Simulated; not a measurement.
Records of electronic-structure calculations.

### Structural relaxation of bare YIn3 nanowire along [111] (31 atoms)

The cell holds 31 atoms: 24 In and 7 Y. Its edges and angles: a = 21.758 Å, b = 21.390 Å, c = 7.967 Å, α = 90.0°, β = 90.0°, γ = 90.0°. It derives from YIn3 (Cu3Au-type). round section of size parameter 5.53 A cut from Cu3Au-type YIn3 (cell 4.6, 4.6, 4.6, 90, 90, 90) along [111], 1 periods, 12 A of vacuum, displaced by a Gaussian of 0.02 A; then relaxed. Vacuum lies along a and b. The structure's axis is c.

```yaml
method: Kohn-Sham DFT, RPBE, PAW (set soft_2), plane waves
program: unnamed code
settings_of_one_run: cutoff 420 eV, 1×1×3 k-mesh, Methfessel-Paxton occupations, smearing width 0.15 eV
cost: 2 runs, 2.2 min in all on 8 threads of Arm Neoverse V2, shared host (the runs of this entry)
notes: The program’s warnings: xc potential rough in thin density. Levels near the Fermi energy are neither full nor empty under the smearing, so no gap is quoted. The electron count is odd and the run has no spin polarisation.
energy_change_in_the_relaxation: -22.12 meV/atom
r_m_s_displacement: 0.127 Å
largest_displacement: 0.277 Å
free_energy_per_atom: -5210.9271 eV/atom
r_m_s_force_component: 0.01366 eV/Å
wall_time_of_the_2_dft_runs: 2.2 min
```

Relaxation lowers the energy by 22.1 meV/atom and moves atoms by 0.13 Å r.m.s. By the final cutoffs no bond was broken or made. From the first step to the last the energy fell by 0.686 eV, and the largest move was 0.28 Å (In21).

[Logs are printed without paths, hosts, clocks, repeated set-up lines and the standing remarks that a program may print on its own settings, such as how far it seeks lower states.]

[Hosts, paths, dates, database ids (printed as entryN), source tags and the programs' standing remarks are cut or masked in the printed files.]
